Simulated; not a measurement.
# Sc_Ca (−1) in a 54-atom cell of CaO (Fm-3m)

Wanted: the geometry of Sc_Ca at charge −1 in CaO (Fm-3m), and the states that it brings. We take a cell of 54 host atoms with 1 Ca taken out and 1 Sc put in.

Main program and level: unnamed code; plane-wave PAW DFT, r2SCAN; relaxation and single points of a defect supercell at fixed charge in a uniform background.

**1. Starting point**

The cell holds 54 atoms: 26 Ca, 27 O and 1 Sc. Cell: a = 10.173 Å, b = 10.173 Å, c = 10.173 Å, α = 60.0°, β = 60.0°, γ = 60.0°. It derives from CaO (space group Fm-3m). Nearest the centre at fractional (0.667, 0.667, 0.333): Sc51 at 0.00 Å, O28 at 2.40 Å, O44 at 2.40 Å, O32 at 2.40 Å, O34 at 2.40 Å, O46 at 2.40 Å, O50 at 2.40 Å, Ca21 at 3.39 Å. The cell carries charge −1.

Screening for the image-charge correction: ε∞ = 3.85, ε0 = 16.67, computed on the host (DFPT, PBEsol, on the r2SCAN cell), and a cell off the functional's own equilibrium shifts the ionic part.

The cell's shortest repeat is 10.2 Å.

**2. Geometry, r2SCAN**

Each atom starts 0.05 Å or so off its site in a random direction: a symmetric start keeps its symmetry, and would miss off-centre moves and Jahn–Teller distortions. Forces are taken at one point at (¼, ¼, ¼). The cell holds 1 electron more than the neutral one, with a uniform background that keeps it neutral on the whole.

Contents of qm1.relax/input.yaml:

```yaml
crystal:
  lattice:
    - [0.0, 7.19307716, 7.19307716]
    - [7.19307716, 0.0, 7.19307716]
    - [7.19307716, 7.19307716, 0.0]
  atoms:
    - { symbol: Ca, position: [0.0, 0.0, 0.0] }
    - { symbol: O, position: [0.16666667, 0.16666667, 0.16666667] }
    - { symbol: Ca, position: [0.0, 0.0, 0.33333333] }
    - { symbol: O, position: [0.16666667, 0.16666667, 0.5] }
    - { symbol: Ca, position: [0.0, 0.0, 0.66666667] }
    - { symbol: O, position: [0.16666667, 0.16666667, 0.83333333] }
    - { symbol: Ca, position: [0.0, 0.33333333, 0.0] }
    - { symbol: O, position: [0.16666667, 0.5, 0.16666667] }
    - { symbol: Ca, position: [0.0, 0.33333333, 0.33333333] }
    - { symbol: O, position: [0.16666667, 0.5, 0.5] }
    - { symbol: Ca, position: [0.0, 0.33333333, 0.66666667] }
    - { symbol: O, position: [0.16666667, 0.5, 0.83333333] }
    - { symbol: Ca, position: [0.0, 0.66666667, 0.0] }
    - { symbol: O, position: [0.16666667, 0.83333333, 0.16666667] }
    - { symbol: Ca, position: [0.0, 0.66666667, 0.33333333] }
    - { symbol: O, position: [0.16666667, 0.83333333, 0.5] }
    - { symbol: Ca, position: [0.0, 0.66666667, 0.66666667] }
    - { symbol: O, position: [0.16666667, 0.83333333, 0.83333333] }
    - { symbol: Ca, position: [0.33333333, 0.0, 0.0] }
    - { symbol: O, position: [0.5, 0.16666667, 0.16666667] }
    - { symbol: Ca, position: [0.33333333, 0.0, 0.33333333] }
    - { symbol: O, position: [0.5, 0.16666667, 0.5] }
    - { symbol: Ca, position: [0.33333333, 0.0, 0.66666667] }
    - { symbol: O, position: [0.5, 0.16666667, 0.83333333] }
    - { symbol: Ca, position: [0.33333333, 0.33333333, 0.0] }
    - { symbol: O, position: [0.5, 0.5, 0.16666667] }
    - { symbol: Ca, position: [0.33333333, 0.33333333, 0.33333333] }
    - { symbol: O, position: [0.5, 0.5, 0.5] }
    - { symbol: Ca, position: [0.33333333, 0.33333333, 0.66666667] }
    - { symbol: O, position: [0.5, 0.5, 0.83333333] }
    - { symbol: Ca, position: [0.33333333, 0.66666667, 0.0] }
    - { symbol: O, position: [0.5, 0.83333333, 0.16666667] }
    - { symbol: Ca, position: [0.33333333, 0.66666667, 0.33333333] }
    - { symbol: O, position: [0.5, 0.83333333, 0.5] }
    - { symbol: Ca, position: [0.33333333, 0.66666667, 0.66666667] }
    - { symbol: O, position: [0.5, 0.83333333, 0.83333333] }
    - { symbol: Ca, position: [0.66666667, 0.0, 0.0] }
    - { symbol: O, position: [0.83333333, 0.16666667, 0.16666667] }
    - { symbol: Ca, position: [0.66666667, 0.0, 0.33333333] }
    - { symbol: O, position: [0.83333333, 0.16666667, 0.5] }
    - { symbol: Ca, position: [0.66666667, 0.0, 0.66666667] }
    - { symbol: O, position: [0.83333333, 0.16666667, 0.83333333] }
    - { symbol: Ca, position: [0.66666667, 0.33333333, 0.0] }
    - { symbol: O, position: [0.83333333, 0.5, 0.16666667] }
    - { symbol: Ca, position: [0.66666667, 0.33333333, 0.33333333] }
    - { symbol: O, position: [0.83333333, 0.5, 0.5] }
    - { symbol: Ca, position: [0.66666667, 0.33333333, 0.66666667] }
    - { symbol: O, position: [0.83333333, 0.5, 0.83333333] }
    - { symbol: Ca, position: [0.66666667, 0.66666667, 0.0] }
    - { symbol: O, position: [0.83333333, 0.83333333, 0.16666667] }
    - { symbol: Sc, position: [0.66666667, 0.66666667, 0.33333333] }
    - { symbol: O, position: [0.83333333, 0.83333333, 0.5] }
    - { symbol: Ca, position: [0.66666667, 0.66666667, 0.66666667] }
    - { symbol: O, position: [0.83333333, 0.83333333, 0.83333333] }
  host:
    repeats: [3, 3, 3]
    atoms:
      - { symbol: Ca, position: [0.0, 0.0, 0.0] }
      - { symbol: O, position: [0.5, 0.5, 0.5] }
total_charge: -1
basis:
  ecutwfc: 500
  xc_grid: 2
hamiltonian:
  xc: r2scan
  pseudopotentials: { kind: paw, paw: { folder: soft_1 } }
kpoints:
  mp_grid: { grid: [1, 1, 1], shift: [0.25, 0.25, 0.25] }
scf:
  occupations: { method: fixed }
  max_iter: 80
output:
  forces: true
  charged_corrections:
    epsilon: 3.85
    static_epsilon: 16.67
    defect_position: [0.666667, 0.666667, 0.333333]
relax:
  f_tol: 0.02
  max_steps: 80
  random_displacement: { amplitude: 0.05, seed: 5617 }
checkpoint:
  write: "../qm1.relax.run"
  compress: false
  write_wavefunctions: true
  write_every: 100000
```

The run is started by

```
$ dft run input.yaml --threads 4 --pin off --max-ram 15073MiB --backend cpu --events-out ev --progress --plain --runs-dir out
```

Numbers of over 12 decimals in the logs are rounded to 6 here.

What it wrote:

```text
[... repeated set-up lines and file paths are left out, and long positions are rounded to six places ...]
Engine: dft, x86_64-unknown-linux-gnu
Pseudopotentials: kind: paw
Pseudopotential: Ca, paw, valence charge 10, recommended cutoff 500 eV (meta_gga), soft_1/Ca.paw
Pseudopotential: O, paw, valence charge 6, recommended cutoff 500 eV (meta_gga), soft_1/O.paw
Pseudopotential: Sc, paw, valence charge 11, recommended cutoff 500 eV (meta_gga), soft_1/Sc.paw
Functional definition: r2SCAN
  parameter k0 = 0.174
  parameter k1 = 0.065
  parameter a1 = 4.9479
  exchange = r2scan_x(k0 = k0, k1 = k1, a1 = a1)
  correlation = r2scan_c
Crystal: 54 atoms, lattice volume = 744.345 Å³
Basis set: ecut = 500 eV, 18883 PW (Γ), exchange–correlation on 150×150×150 points (8 copies of the dense FFT grid, shifted against one another)
Bands: 271, of which v1, the nominal top of the filled ones, is band 217 counted from 1 (216 counted from 0)
Symmetry: 1 space group operations
k-points: 1
Non-local potential: Ca, projectors of the file, l = 0: 3, l = 1: 2, l = 2: 2
Non-local potential: O, projectors of the file, l = 0: 2, l = 1: 2, l = 2: 1
Non-local potential: Sc, projectors of the file, l = 0: 3, l = 1: 2, l = 2: 3, l = 3: 1
PAW form: soft (Blöchl's): semilocal exchange-correlation on the pseudo side does not see the compensation charge
PAW frozen core: Ca, regenerated for the run's functional (the file was generated under x = pbe(κ = 0.804, μ = 0.219515), c = pbe(β = 0.066725))
PAW frozen core: O, regenerated for the run's functional (the file was generated under x = pbe(κ = 0.804, μ = 0.219515), c = pbe(β = 0.066725))
PAW frozen core: Sc, regenerated for the run's functional (the file was generated under x = pbe(κ = 0.804, μ = 0.219515), c = pbe(β = 0.066725))
PAW one-centre angular grid: Ca, 302 points (default); XC on 160 Gauss nodes
PAW one-centre angular grid: O, 302 points (default); XC on 160 Gauss nodes
PAW one-centre angular grid: Sc, 590 points (default); XC on 224 Gauss nodes
Initial density: superposition of atomic densities (chi_scale 0.1, normalization cell, long waves kept (reshape's long-wave potential 0.10 eV rms))
Initial wavefunctions: pseudopotential atomic-orbital guess
Functional: x = r2scan, c = r2scan; τ floored in thin density (d = 2e-4 eV/Å³)
SCF iter   1: F=—  HF=-64950.636222 eV  |F-HF|=—  |Δ(HF+E_count)|=         —  Δρ=9.05e-2  dr2=5.68e1  dr2_τ=1.27e0  ethr=3.10e-3  ⟨swp⟩=6.0  Hψ=1265  notcnv=0  defer=54
preconditioner: auto → Resta (q_TF=auto, 2.494 Å⁻¹)  ε∞=3.1  [insulator: Δε(μ)=0.005 eV  Ē_g=17.991 eV  n_scr=180 (ndim 8)  ℏωp=26.3 eV  f_vac=0.000  ε∞_Penn≈3.1]
SCF iter   2: F=—  HF=-64944.903533 eV  |F-HF|=—  |Δ(HF+E_count)|=    5.73e0  Δρ=3.86e-2  dr2=1.25e1  dr2_τ=1.89e0  ethr=3.10e-3  ⟨swp⟩=6.0  Hψ=836  notcnv=0  defer=48
SCF iter   3: F=—  HF=-64944.587008 eV  |F-HF|=—  |Δ(HF+E_count)|=   3.17e-1  Δρ=1.90e-2  dr2=3.58e0  dr2_τ=1.72e-1  ethr=2.88e-3  ⟨swp⟩=4.0  Hψ=503  notcnv=0  defer=52
SCF iter   4: F=—  HF=-64945.896313 eV  |F-HF|=—  |Δ(HF+E_count)|=    1.31e0  Δρ=2.25e-2  dr2=6.56e0  dr2_τ=2.65e-1  ethr=8.24e-4  ⟨swp⟩=5.0  Hψ=524  notcnv=0  defer=52
SCF iter   5: F=—  HF=-64945.501299 eV  |F-HF|=—  |Δ(HF+E_count)|=   3.95e-1  Δρ=5.09e-3  dr2=1.10e-1  dr2_τ=1.25e-2  ethr=8.24e-4  ⟨swp⟩=6.0  Hψ=524  notcnv=0  defer=52
SCF iter   6: F=—  HF=-64945.531262 eV  |F-HF|=—  |Δ(HF+E_count)|=   3.00e-2  Δρ=1.69e-3  dr2=1.75e-2  dr2_τ=2.35e-3  ethr=2.53e-5  ⟨swp⟩=3.0  Hψ=510  notcnv=0  defer=52
SCF iter   7: F=—  HF=-64945.534290 eV  |F-HF|=—  |Δ(HF+E_count)|=   3.03e-3  Δρ=6.26e-4  dr2=2.63e-3  dr2_τ=2.75e-4  ethr=4.04e-6  ⟨swp⟩=4.0  Hψ=448  notcnv=0  defer=52
SCF iter   8: F=—  HF=-64945.536478 eV  |F-HF|=—  |Δ(HF+E_count)|=   2.19e-3  Δρ=2.33e-4  dr2=2.70e-4  dr2_τ=2.31e-5  ethr=6.05e-7  ⟨swp⟩=3.0  Hψ=491  notcnv=0  defer=52
SCF iter   9: F=—  HF=-64945.536667 eV  |F-HF|=—  |Δ(HF+E_count)|=   1.90e-4  Δρ=1.35e-4  dr2=1.08e-4  dr2_τ=9.22e-6  ethr=6.21e-8  ⟨swp⟩=2.0  Hψ=442  notcnv=0  defer=52
SCF iter  10: F=-64945.536659 eV  HF=-64945.536661 eV  |F-HF|=2.19e-6  |Δ(HF+E_count)|=   6.39e-6  Δρ=3.75e-5  dr2=9.01e-6  dr2_τ=7.27e-7  ethr=2.30e-9  ⟨swp⟩=5.0  Hψ=802  notcnv=0
SCF 1 converged in 10 iterations: F = -64945.536659 eV  dr2 = 9.01e-6
  greatest PAW one-centre occupation: 0.998 electrons in one spin orbital (limit 2), on the Sc atom at site 50 (counted from 0), in its partial waves of l = 0
relax step   1: F+E_penalty+E_count = -64945.53665874 eV  Δ(F+E_penalty+E_count) = +0.000e0 eV  max|allowed force component| = 8.958e-1 eV/Å  Δτ_max = 0.0000 Å  (10 SCF iters, dr2 threshold 1.00e-5 eV, accepted)
[... the SCF cycles and remarks between the steps are left out from here to the last step ...]
relax step   2: F+E_penalty+E_count = -64945.52460194 eV  Δ(F+E_penalty+E_count) = +1.206e-2 eV  max|allowed force component| = 1.074e0 eV/Å  Δτ_max = 0.1981 Å  (7 SCF iters, dr2 threshold 5.02e-5 eV, rejected (line search))
relax step   3: F+E_penalty+E_count = -64946.21053519 eV  Δ(F+E_penalty+E_count) = -6.739e-1 eV  max|allowed force component| = 3.620e-1 eV/Å  Δτ_max = 0.0966 Å  (10 SCF iters, accepted)
relax step   4: F+E_penalty+E_count = -64946.34118407 eV  Δ(F+E_penalty+E_count) = -1.306e-1 eV  max|allowed force component| = 1.458e-1 eV/Å  Δτ_max = 0.0751 Å  (7 SCF iters, dr2 threshold 8.19e-6 eV, accepted)
relax step   5: F+E_penalty+E_count = -64946.35055670 eV  Δ(F+E_penalty+E_count) = -9.373e-3 eV  max|allowed force component| = 3.923e-2 eV/Å  Δτ_max = 0.0190 Å  (6 SCF iters, dr2 threshold 3.45e-6 eV, accepted)
relax step   6: F+E_penalty+E_count = -64946.35150972 eV  Δ(F+E_penalty+E_count) = -9.530e-4 eV  max|allowed force component| = 2.624e-2 eV/Å  Δτ_max = 0.0050 Å  (7 SCF iters, accepted)
relax step   7: F+E_penalty+E_count = -64946.35202654 eV  Δ(F+E_penalty+E_count) = -5.168e-4 eV  max|allowed force component| = 1.192e-2 eV/Å  Δτ_max = 0.0069 Å  (7 SCF iters, accepted)
relax step   8: F+E_penalty+E_count = -64946.35219601 eV  Δ(F+E_penalty+E_count) = -1.695e-4 eV  max|allowed force component| = 7.300e-3 eV/Å  Δτ_max = 0.0030 Å  (6 SCF iters, accepted)
SCF iter   1: F=—  HF=-64946.350617 eV  |F-HF|=—  |Δ(HF+E_count)|=         —  Δρ=2.76e-4  dr2=7.45e-4  dr2_τ=1.85e-3  ethr=1.42e-6  ⟨swp⟩=5.0  Hψ=483  notcnv=0  defer=52
SCF iter   2: F=—  HF=-64946.350851 eV  |F-HF|=—  |Δ(HF+E_count)|=   2.34e-4  Δρ=1.21e-4  dr2=1.68e-4  dr2_τ=1.29e-5  ethr=1.72e-7  ⟨swp⟩=2.0  Hψ=507  notcnv=0  defer=52
SCF iter   3: F=—  HF=-64946.350871 eV  |F-HF|=—  |Δ(HF+E_count)|=   2.01e-5  Δρ=7.30e-5  dr2=7.07e-5  dr2_τ=4.00e-6  ethr=3.86e-8  ⟨swp⟩=3.0  Hψ=440  notcnv=0  defer=49
SCF iter   4: F=—  HF=-64946.352267 eV  |F-HF|=—  |Δ(HF+E_count)|=   1.40e-3  Δρ=2.30e-5  dr2=3.82e-6  dr2_τ=3.41e-7  ethr=1.63e-8  ⟨swp⟩=2.0  Hψ=439  notcnv=0  defer=49
SCF iter   5: F=—  HF=-64946.352268 eV  |F-HF|=—  |Δ(HF+E_count)|=   7.49e-7  Δρ=1.04e-5  dr2=7.60e-7  dr2_τ=9.85e-8  ethr=8.81e-10  ⟨swp⟩=2.0  Hψ=412  notcnv=0  defer=49
SCF iter   6: F=-64946.352268 eV  HF=-64946.352268 eV  |F-HF|=6.22e-9  |Δ(HF+E_count)|=   1.09e-9  Δρ=3.51e-6  dr2=6.83e-8  dr2_τ=7.09e-9  ethr=2.30e-11  ⟨swp⟩=2.0  Hψ=796  notcnv=0
SCF 9 converged in 6 iterations: F = -64946.352268 eV  dr2 = 6.83e-8
relax step   9: F+E_penalty+E_count = -64946.35226758 eV  Δ(F+E_penalty+E_count) = -7.157e-5 eV  max|allowed force component| = 4.931e-3 eV/Å  Δτ_max = 0.0024 Å  (6 SCF iters, accepted)
NSCF: frozen V_eff on 1 k-points
the band table was solved once a step of the walk had ended and its energy, with any forces and stress, was formed, with the checks that follow a solve (1240 applications of the Hamiltonian). They found nothing against the state; [...]
iter 1 solved again at ethr=1.56e-11 eV; its pass at ethr=3.10e-3 eV (dr2=6.79e-8 eV) is discarded
SCF iter   1: F=—  HF=-64946.352268 eV  |F-HF|=—  |Δ(HF+E_count)|=         —  Δρ=3.50e-6  dr2=6.83e-8  dr2_τ=7.09e-9  ethr=1.56e-11  ⟨swp⟩=1.0  Hψ=753  notcnv=0
SCF iter   2: F=-64946.352268 eV  HF=-64946.352268 eV  |F-HF|=8.35e-9  |Δ(HF+E_count)|=   9.71e-9  Δρ=1.86e-6  dr2=1.99e-8  dr2_τ=1.64e-9  ethr=1.56e-11  ⟨swp⟩=3.0  Hψ=682  notcnv=0
SCF 10 converged in 2 iterations: F = -64946.352268 eV  dr2 = 1.99e-8
NSCF: frozen V_eff on 1 k-points
the band table was solved once a step of the walk had ended and its energy, with any forces and stress, was formed, with the checks that follow a solve (875 applications of the Hamiltonian). They found nothing against the state; [...]
SCF converged after 2 iterations
Free energy (F): -64946.352268 eV
Harris-Foulkes:  -64946.352268 eV  (|F-HF|=8.35e-9)
Internal energy: -64946.352268 eV  (E = F + TS)
E sigma→0 (E₀):  -64946.352268 eV
Fermi energy:    11.939015 eV
--- Per-component energies (eV) ---
  E_band       = -3086.770915
  E_kinetic    = 11490.001989
  E_local      = -24192.960199  (includes V_loc(G=0)·N_el)
  E_nonlocal   = 3867.274161
  E_hartree    = 8061.064865
  E_xc         = -5366.586759
  E_vxc        = -7641.107035  (∫ρ·V_xc dr)
  E_paw        = -28094.872225  (= ΣΔE_a)
  E_vpaw       = -3201.976875  (= ΣTr[D̂ρ^β])
  E_aug_tail   = 0.007193  (compensation charges beyond the density's cutoff)
  E_vtau       = 469.859917  (kinetic-family band-sum trace: ∫τ·v_τ [+ j·A + Jᵃ·Aᵃ] dr)
  E_ewald      = -30703.443087
  E_core_change = -6.838206  (= ΣΔE_core)
  E_smearing   = -0.000000  (= −TS)
  E_closure    = 0.000000  (closes the sum)
  E_deformation_potential = -19.288891  (in the stress; not in F)
  Σ components = -64946.352268   (vs F -64946.352268, Δ=0.00e0)
--- Forces (eV/Å), atoms counted from 1 ---
  atom   1  Ca    -0.00081590     0.00101867     0.00216099
  atom   2  O     -0.00077326     0.00002238    -0.00022128
  [... 25 atoms left out ...]
  atom  28  O     -0.00060346     0.00030150    -0.00222336
  [... 3 atoms left out ...]
  atom  32  O      0.00122768    -0.00109880    -0.00058280
  atom  33  Ca    -0.00139500     0.00241764     0.00002991
  atom  34  O      0.00062393    -0.00177780    -0.00073678
  atom  35  Ca    -0.00209742     0.00198822     0.00168959
  [... 8 atoms left out ...]
  atom  44  O     -0.00191020     0.00077898    -0.00131400
  atom  45  Ca     0.00129534     0.00268480    -0.00224771
  atom  46  O     -0.00110975     0.00048149    -0.00046863
  [... 3 atoms left out ...]
  atom  50  O      0.00026122     0.00030726    -0.00123843
  atom  51  Sc     0.00400678     0.00066634    -0.00492478
  [... 3 atoms left out ...]
  max |Σ_I F_I| component: 2.34e-2 eV/Å
--- Charged-cell corrections in eV (Makov–Payne, q = -1.000 e, ε = 16.670) ---
  F (periodic)     = -64946.352268  (uncorrected; the corrections below are reported, never added to it)
  E_corr1          = +0.137647  (monopole, q²α_M/2εL)
  F Makov-Payne    = -64946.214620  (F + E_corr1; no measured alignment; for a localised charge, not one spread in a band: unchecked)
  no potential alignment in this run, which stands beside a crystal: run the host's input off dft write-host-input, and read the two finished runs by dft place-levels (neither reads a slab, a wire or a sheet, whose cell leaves a vacuum)
--- Band table (eV) ---
  k-point 0: bands = ["-41.2997", "-31.6238", "-31.6140", "-31.5367", [... 263 left out ...] "15.6504", "15.7857", "15.8158", "15.8255"]
--- Relaxed structure (9 steps of the walk, 8 accepted, 0 SCFs on fresh bases) ---
  F+E_penalty+E_count = -64946.35226758 eV   max|allowed force component| = 4.931e-3 eV/Å
  atoms:
    - { symbol: Ca, position: [0.000686, -0.001281, 0.000592] }
    - { symbol: O, position: [0.166443, 0.166768, 0.166392] }
    [... 25 atoms left out ...]
    - { symbol: O, position: [0.507193, 0.509891, 0.491411] }
    [... 3 atoms left out ...]
    - { symbol: O, position: [0.511166, 0.820011, 0.177935] }
    - { symbol: Ca, position: [0.333746, 0.666435, 0.333892] }
    - { symbol: O, position: [0.508954, 0.822829, 0.493056] }
    - { symbol: Ca, position: [0.333907, 0.666399, 0.666321] }
    [... 8 atoms left out ...]
    - { symbol: O, position: [0.824468, 0.509981, 0.174092] }
    - { symbol: Ca, position: [0.667756, 0.333445, 0.334649] }
    - { symbol: O, position: [0.822283, 0.512766, 0.489175] }
    [... 3 atoms left out ...]
    - { symbol: O, position: [0.826259, 0.822957, 0.175660] }
    - { symbol: Sc, position: [0.666747, 0.666401, 0.333512] }
    [... 3 atoms left out ...]
```

It took 2 min on 4 threads of Intel Xeon Platinum 8259CL at 2.50GHz (Skylake/Cascade Lake), shared host; peak memory 2 GiB; 7.7 min of CPU time.

Step by step:

```
step  energy less that of the first step (eV)  largest force component (eV/Å)
   1                                   0.0000                          0.8958
   2                                   0.0121                          1.0745
   3                                  -0.6739                          0.3620
   4                                  -0.8045                          0.1458
   5                                  -0.8139                          0.0392
   6                                  -0.8149                          0.0262
   7                                  -0.8154                          0.0119
   8                                  -0.8155                          0.0073
   9                                  -0.8156                          0.0049
```

Relaxation step 2 was tried and not accepted.

The atoms that moved most (Å, from the sites as typed, ahead of the random displacement, the mean shift of all atoms taken out):

```
atom      dx      dy      dz  length
 O32  -0.015   0.159  -0.014   0.161
 O46   0.014  -0.159   0.014   0.161
 O44   0.125  -0.012   0.010   0.126
 O34  -0.125   0.013  -0.009   0.126
 O28   0.010  -0.012   0.125   0.126
 O50  -0.010   0.012  -0.124   0.125
Ca21  -0.012   0.014   0.012   0.022
 Ca9   0.012  -0.014  -0.012   0.022
```

The largest force component ends at 0.0049 eV/Å, within the tolerance of 0.02 eV/Å. The energy fell by 0.82 eV, counted from the randomly displaced start.

Neighbours of Sc51 at the end:

```
atom  distance (Å)
 O32         2.238
 O46         2.239
 O44         2.272
 O34         2.273
 O28         2.274
 O50         2.274
Ca37         3.372
 Ca9         3.372
Ca21         3.373
Ca47         3.373
Ca39         3.376
Ca45         3.376
Ca13         3.384
Ca15         3.385
Ca49         3.385
Ca33         3.385
```

(Continued in part 2 of 2.)

[Logs are printed without paths, hosts, clocks, repeated set-up lines and the standing remarks that a program may print on its own settings, such as how far it seeks lower states.]

[Hosts, paths, dates, database ids (printed as entryN), source tags and the programs' standing remarks are cut or masked in the printed files.]

[A defect's name tells the site on which it was built; relaxed atoms can leave that site.]

[For some hosts the program warned that the k-mesh of the response run may be too coarse for force constants and the static dielectric constant; such warnings are not shown here.]
